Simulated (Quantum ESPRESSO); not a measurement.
**CaSe (Fm-3m): a volume series of phonon spectra**

Aim: how the vibrations of CaSe shift with volume, and the expansion that follows.

What experiment has found for this phase:
- heat capacity C_P per formula unit 48.1 J/mol/K near room temperature (given in “High-Throughput Prediction of Finite-Temperature Properties using the Quasi-Harmonic Approximation”, 2016, arXiv:1603.06924)

Program: Quantum ESPRESSO 7.5. Level of theory: DFT LDA, scalar-relativistic, plane waves, GBRV ultrasoft pseudopotentials. Results are calculated unless marked as measured.

The database entry behind the starting cell differs from later determinations by our own check (0.1 to 0.3 % short, probably kX units), so it need not match the best structure at ambient conditions.

### Step 1. Starting point

The structure is cubic, space group Fm-3m (No. 225). The conventional cell has a = 5.912 Å, b = 5.912 Å, c = 5.912 Å, α = 90.00°, β = 90.00°, γ = 90.00°. Nearest to Ca lie 6 Se at 2.96 Å. Nearest to Se lie 6 Ca at 2.96 Å. Farther neighbours and most contacts between anions are not listed.

### Step 2. A first coarse run

A cheap single point shows whether the cell is a metal or an insulator and how far it is from rest; that sets the k-mesh and the occupations of what follows.

probe.in reads:

```
 &control
    calculation='scf',
    prefix='x',
    outdir='./tmp',
    pseudo_dir='./pseudo',
    tprnfor=.true.,
    tstress=.true.,
    verbosity='high',
 /
 &system
    ibrav=0,
    nat=2,
    ntyp=2,
    ecutwfc=40.0,
    ecutrho=240.0,
    occupations='smearing',
    smearing='gaussian',
    degauss=0.01,
 /
 &electrons
    conv_thr=1.0d-07,
    mixing_beta=0.7,
    electron_maxstep=100,
 /
ATOMIC_SPECIES
 Ca     40.0780  Ca.upf
 Se     78.9710  Se.upf
CELL_PARAMETERS angstrom
     0.000000000    2.956000000    2.956000000
     2.956000000    0.000000000    2.956000000
     2.956000000    2.956000000    0.000000000
ATOMIC_POSITIONS crystal
 Ca     0.000000000   0.000000000   0.000000000
 Se     0.500000000   0.500000000   0.500000000
K_POINTS automatic
 6 6 6 0 0 0
```

Command:

```sh
OMP_NUM_THREADS=1 mpirun -n 8 pw.x -nk 8 -in probe.in > probe.out
```

The program printed:

```text
Program PWSCF v.7.5

     This program is part of the open-source Quantum ESPRESSO suite
     for quantum simulation of materials; please cite
         "P. Giannozzi et al., J. Phys.:Condens. Matter 21 395502 (2009);
         "P. Giannozzi et al., J. Phys.:Condens. Matter 29 465901 (2017);
         "P. Giannozzi et al., J. Chem. Phys. 152 154105 (2020);
     in publications or presentations arising from this work. More details at

     Message from routine setup:
     using ibrav=0 with symmetry is DISCOURAGED, use correct ibrav instead

     G-vector sticks info
     --------------------
     sticks:   dense  smooth     PW     G-vecs:    dense   smooth      PW
     Sum        1039     685    211                22075    11935    2085

     Using Slab Decomposition

     bravais-lattice index     =            0
     lattice parameter (alat)  =       7.8998  a.u.
     unit-cell volume          =     348.6100 (a.u.)^3
     number of atoms/cell      =            2
     number of atomic types    =            2
     number of electrons       =        16.00
     number of Kohn-Sham states=           12
     kinetic-energy cutoff     =      40.0000  Ry
     charge density cutoff     =     240.0000  Ry
     scf convergence threshold =      1.0E-07
     mixing beta               =       0.7000
     number of iterations used =            8  plain     mixing
     Exchange-correlation= SLA  PZ   NOGX NOGC
                           (   1   1   0   0   0   0   0)

     celldm(1)=   7.899840  celldm(2)=   0.000000  celldm(3)=   0.000000
     celldm(4)=   0.000000  celldm(5)=   0.000000  celldm(6)=   0.000000

     crystal axes: (cart. coord. in units of alat)
               a(1) = (   0.000000   0.707107   0.707107 )
               a(2) = (   0.707107   0.000000   0.707107 )
               a(3) = (   0.707107   0.707107   0.000000 )

     reciprocal axes: (cart. coord. in units 2 pi/alat)
               b(1) = ( -0.707107  0.707107  0.707107 )
               b(2) = (  0.707107 -0.707107  0.707107 )
               b(3) = (  0.707107  0.707107 -0.707107 )

     PseudoPot. # 1 for Ca read from file:
     ./pseudo/Ca.upf
     Pseudo is Ultrasoft + core correction, Zval = 10.0
     Using radial grid of  845 points,  6 beta functions with:
                l(1) =   0
                l(2) =   0
                l(3) =   1
                l(4) =   1
                l(5) =   2
                l(6) =   2
     Q(r) pseudized with  8 coefficients,  rinner =    1.500   1.500   1.500
                                                       1.500   1.500

     PseudoPot. # 2 for Se read from file:
     ./pseudo/Se.upf
     Pseudo is Ultrasoft + core correction, Zval =  6.0
     Using radial grid of  877 points,  6 beta functions with:
                l(1) =   0
                l(2) =   0
                l(3) =   1
                l(4) =   1
                l(5) =   2
                l(6) =   2
     Q(r) pseudized with  8 coefficients,  rinner =    1.300   1.300   1.300
                                                       1.300   1.300

     atomic species   valence    mass     pseudopotential
     Ca               10.00    40.07800     Ca( 1.00)
     Se                6.00    78.97100     Se( 1.00)

     48 Sym. Ops., with inversion, found

                                    s                        frac. trans.

      isym =  1     identity

 cryst.   s( 1) = (     1          0          0      )
                  (     0          1          0      )
                  (     0          0          1      )

 cart.    s( 1) = (  1.0000000 -0.0000000  0.0000000 )
                  ( -0.0000000  1.0000000  0.0000000 )
                  ( -0.0000000  0.0000000  1.0000000 )

      isym =  2     180 deg rotation - cart. axis [0,0,1]

 cryst.   s( 2) = (     0          1         -1      )
                  (     1          0         -1      )
                  (     0          0         -1      )

 cart.    s( 2) = ( -1.0000000  0.0000000  0.0000000 )
                  (  0.0000000 -1.0000000  0.0000000 )
                  (  0.0000000 -0.0000000  1.0000000 )

      isym =  3     180 deg rotation - cart. axis [0,1,0]

 cryst.   s( 3) = (     0         -1          1      )
                  (     0         -1          0      )
                  (     1         -1          0      )

 cart.    s( 3) = ( -1.0000000 -0.0000000 -0.0000000 )
                  (  0.0000000  1.0000000 -0.0000000 )
                  (  0.0000000  0.0000000 -1.0000000 )

      isym =  4     180 deg rotation - cart. axis [1,0,0]

 cryst.   s( 4) = (    -1          0          0      )
                  (    -1          0          1      )
                  (    -1          1          0      )

 cart.    s( 4) = (  1.0000000  0.0000000 -0.0000000 )
                  ( -0.0000000 -1.0000000 -0.0000000 )
                  ( -0.0000000 -0.0000000 -1.0000000 )

      isym =  5     180 deg rotation - cart. axis [1,1,0]

 cryst.   s( 5) = (    -1          0          1      )
[...]
cart.    s( 5) = ( -0.0000000  1.0000000 -0.0000000 )
[...]
isym =  6     180 deg rotation - cart. axis [1,-1,0]

 cryst.   s( 6) = (     0         -1          0      )
[...]
cart.    s( 6) = (  0.0000000 -1.0000000 -0.0000000 )
[...]
isym =  7      90 deg rotation - cart. axis [0,0,-1]

 cryst.   s( 7) = (     0          1          0      )
[...]
cart.    s( 7) = (  0.0000000  1.0000000  0.0000000 )
[...]
isym =  8      90 deg rotation - cart. axis [0,0,1]

 cryst.   s( 8) = (     1          0         -1      )
[...]
cart.    s( 8) = ( -0.0000000 -1.0000000  0.0000000 )
[...]
isym =  9     180 deg rotation - cart. axis [1,0,1]

 cryst.   s( 9) = (    -1          1          0      )
[...]
cart.    s( 9) = (  0.0000000  0.0000000  1.0000000 )
[...]
isym = 10     180 deg rotation - cart. axis [-1,0,1]

 cryst.   s(10) = (     0          0         -1      )
[...]
cart.    s(10) = ( -0.0000000  0.0000000 -1.0000000 )
[...]
isym = 11      90 deg rotation - cart. axis [0,1,0]

 cryst.   s(11) = (     0          0          1      )
[...]
cart.    s(11) = ( -0.0000000 -0.0000000  1.0000000 )
[...]
isym = 12      90 deg rotation - cart. axis [0,-1,0]

 cryst.   s(12) = (     1         -1          0      )
[...]
10.1358  11.0974  11.1253  11.1253

     occupation numbers
     1.0000   1.0000   1.0000   1.0000   1.0000   1.0000   1.0000   1.0000
     0.0000   0.0000   0.0000   0.0000

          k = 0.2357 0.0000-0.0000 (  1475 PWs)   bands (ev):

   -33.5875 -14.8513 -14.8320 -14.8320  -5.9045   4.2932   5.3968   5.3968
     8.7728   9.6488  10.1072  10.2283

     occupation numbers
     1.0000   1.0000   1.0000   1.0000   1.0000   1.0000   1.0000   1.0000
     0.0000   0.0000   0.0000   0.0000

          k = 0.3536 0.1179-0.1179 (  1484 PWs)   bands (ev):

   -33.5844 -14.8940 -14.8385 -14.8373  -5.6576   3.3816   4.7646   4.9740
     8.8687  10.4461  10.6249  11.1682

     occupation numbers
     1.0000   1.0000   1.0000   1.0000   1.0000   1.0000   1.0000   1.0000
     0.0000   0.0000   0.0000   0.0000

          k =-0.2357-0.4714 0.4714 (  1493 PWs)   bands (ev):

   -33.5820 -14.9288 -14.8467 -14.8383  -5.4319   2.7585   4.2730   4.6090
     9.6638  11.1062  11.2377  11.4427

     occupation numbers
     1.0000   1.0000   1.0000   1.0000   1.0000   1.0000   1.0000   1.0000
     0.0000   0.0000   0.0000   0.0000

          k =-0.1179-0.3536 0.3536 (  1487 PWs)   bands (ev):

   -33.5826 -14.9208 -14.8516 -14.8317  -5.4724   2.8737   4.3510   4.5911
    10.0793  10.6198  11.0256  11.3228

     occupation numbers
     1.0000   1.0000   1.0000   1.0000   1.0000   1.0000   1.0000   1.0000
     0.0000   0.0000   0.0000   0.0000

          k = 0.0000-0.2357 0.2357 (  1492 PWs)   bands (ev):

[...]
occupation numbers
[...]
k = 0.4714 0.0000-0.0000 (  1479 PWs)   bands (ev):

[...]
occupation numbers
[...]
k =-0.1179-0.5893 0.5893 (  1492 PWs)   bands (ev):

[...]
occupation numbers
[...]
k =-0.0000-0.4714 0.4714 (  1484 PWs)   bands (ev):

[...]
occupation numbers
[...]
k =-0.7071 0.0000 0.0000 (  1524 PWs)   bands (ev):

   -33.5802 -14.9111 -14.8584 -14.8584  -5.5257   3.2200   4.8256   4.8256
     7.6365  10.6074  10.7059  11.6689

     occupation numbers
     1.0000   1.0000   1.0000   1.0000   1.0000   1.0000   1.0000   1.0000
     0.0000   0.0000   0.0000   0.0000

          k =-0.2357-0.4714 0.7071 (  1492 PWs)   bands (ev):

   -33.5820 -14.9053 -14.8616 -14.8421  -5.5034   3.1581   4.3556   4.5608
     9.1960  10.6842  11.1737  11.3350

     occupation numbers
     1.0000   1.0000   1.0000   1.0000   1.0000   1.0000   1.0000   1.0000
     0.0000   0.0000   0.0000   0.0000

          k =-0.1179-0.3536 0.5893 (  1498 PWs)   bands (ev):

   -33.5807 -14.9079 -14.8715 -14.8491  -5.4247   3.1976   3.9268   4.4082
    10.0643  10.1370  11.3674  11.5454

     occupation numbers
     1.0000   1.0000   1.0000   1.0000   1.0000   1.0000   1.0000   1.0000
     0.0000   0.0000   0.0000   0.0000

          k =-0.7071 0.2357 0.0000 (  1494 PWs)   bands (ev):

   -33.5801 -14.8979 -14.8716 -14.8638  -5.4568   3.4575   4.1647   4.2267
     8.9456  10.8061  10.9757  11.4549

     occupation numbers
     1.0000   1.0000   1.0000   1.0000   1.0000   1.0000   1.0000   1.0000
     0.0000   0.0000   0.0000   0.0000

     the Fermi energy is     7.0712 ev

!    total energy              =    -118.40402744 Ry
     estimated scf accuracy    <       0.00000006 Ry
     smearing contrib. (-TS)   =      -0.00000000 Ry
     internal energy E=F+TS    =    -118.40402744 Ry

     The total energy is F=E-TS. E is the sum of the following terms:
     one-electron contribution =     -29.13034879 Ry
     hartree contribution      =      19.37955176 Ry
     xc contribution           =     -41.13576889 Ry
     ewald contribution        =     -67.51746152 Ry

     convergence has been achieved in   6 iterations

     Forces acting on atoms (cartesian axes, Ry/au):

     atom    1 type  1   force =     0.00000000   -0.00000000    0.00000000
     atom    2 type  2   force =    -0.00000000    0.00000000    0.00000000
     The non-local contrib.  to forces
     atom    1 type  1   force =     0.00000000    0.00000000   -0.00000000
     atom    2 type  2   force =     0.00000000    0.00000000   -0.00000000
     The ionic contribution  to forces
     atom    1 type  1   force =    -0.00000000   -0.00000000   -0.00000000
     atom    2 type  2   force =    -0.00000000    0.00000000   -0.00000000
     The local contribution  to forces
     atom    1 type  1   force =     0.00000000    0.00000000   -0.00000000
     atom    2 type  2   force =     0.00000000   -0.00000000    0.00000000
     The core correction contribution to forces
     atom    1 type  1   force =     0.00000000   -0.00000000    0.00000000
     atom    2 type  2   force =     0.00000000   -0.00000000    0.00000000
     The Hubbard contrib.    to forces
     atom    1 type  1   force =     0.00000000    0.00000000    0.00000000
     atom    2 type  2   force =     0.00000000    0.00000000    0.00000000
     The SCF correction term to forces
     atom    1 type  1   force =    -0.00000000   -0.00000000   -0.00000000
     atom    2 type  2   force =    -0.00000000    0.00000000    0.00000000

     Total force =     0.000000     Total SCF correction =     0.000000

     Computing stress (Cartesian axis) and pressure

          total   stress  (Ry/bohr**3)                   (kbar)     P=      -31.20
  -0.00021206   0.00000000  -0.00000000          -31.20        0.00       -0.00
   0.00000000  -0.00021206  -0.00000000            0.00      -31.20       -0.00
  -0.00000000  -0.00000000  -0.00021206           -0.00       -0.00      -31.20

     kinetic stress (kbar)   7563.21      0.00      0.00
                                0.00   7563.21      0.00
                                0.00      0.00   7563.21

     local   stress (kbar)  -2608.71     -0.00      0.00
                               -0.00  -2608.71      0.00
                                0.00      0.00  -2608.71

     nonloc. stress (kbar)   4224.82     -0.00     -0.00
                               -0.00   4224.82     -0.00
                               -0.00     -0.00   4224.82

     hartree stress (kbar)   2725.90      0.00     -0.00
                                0.00   2725.90      0.00
                               -0.00      0.00   2725.90

     exc-cor stress (kbar)   8870.71      0.00      0.00
                                0.00   8870.71      0.00
                                0.00      0.00   8870.71

     corecor stress (kbar) -11310.21      0.00      0.00
                                0.00 -11310.21     -0.00
                                0.00     -0.00 -11310.21

     ewald   stress (kbar)  -9496.92      0.00      0.00
                                0.00  -9496.92      0.00
                                0.00      0.00  -9496.92

     hubbard stress (kbar)      0.00      0.00      0.00
                                0.00      0.00      0.00
                                0.00      0.00      0.00

     DFT-D   stress (kbar)      0.00      0.00      0.00
[...]
XDM     stress (kbar)      0.00      0.00      0.00
[...]
dft-nl  stress (kbar)      0.00      0.00      0.00
                                0.00      0.00      0.00
                                0.00      0.00      0.00

     TS-vdW  stress (kbar)      0.00      0.00      0.00
                                0.00      0.00      0.00
                                0.00      0.00      0.00

     MDB     stress (kbar)      0.00      0.00      0.00
                                0.00      0.00      0.00
                                0.00      0.00      0.00

     3D-RISM stress (kbar)      0.00      0.00      0.00
                                0.00      0.00      0.00
                                0.00      0.00      0.00

     Writing all to output data dir ./tmp/x.save/ :
     XML data file, charge density, pseudopotentials, collected wavefunctions

   JOB DONE.
```

The job ended after 1.9 s (8 MPI ranks of Arm Neoverse V1, shared host).

This step gave:

```
volume per atom   : 25.83 Å³
pressure          : -3.120 GPa
gap on the k-mesh : 1.866 eV
```

The start is under -3.1 GPa at this level and looks like an insulator or semiconductor on this mesh.

[end of part 1 of 8]

[Logs are printed without paths, hosts, clocks, repeated set-up lines and the standing remarks that a program may print on its own settings, such as how far it seeks lower states.]

[Hosts, paths, dates, database ids (printed as entryN), source tags and the programs' standing remarks are cut or masked in the printed files.]

[A step with changed settings may run another functional than the one named; its input shows which.]

[Of the runs on displaced cells, only some may be shown.]
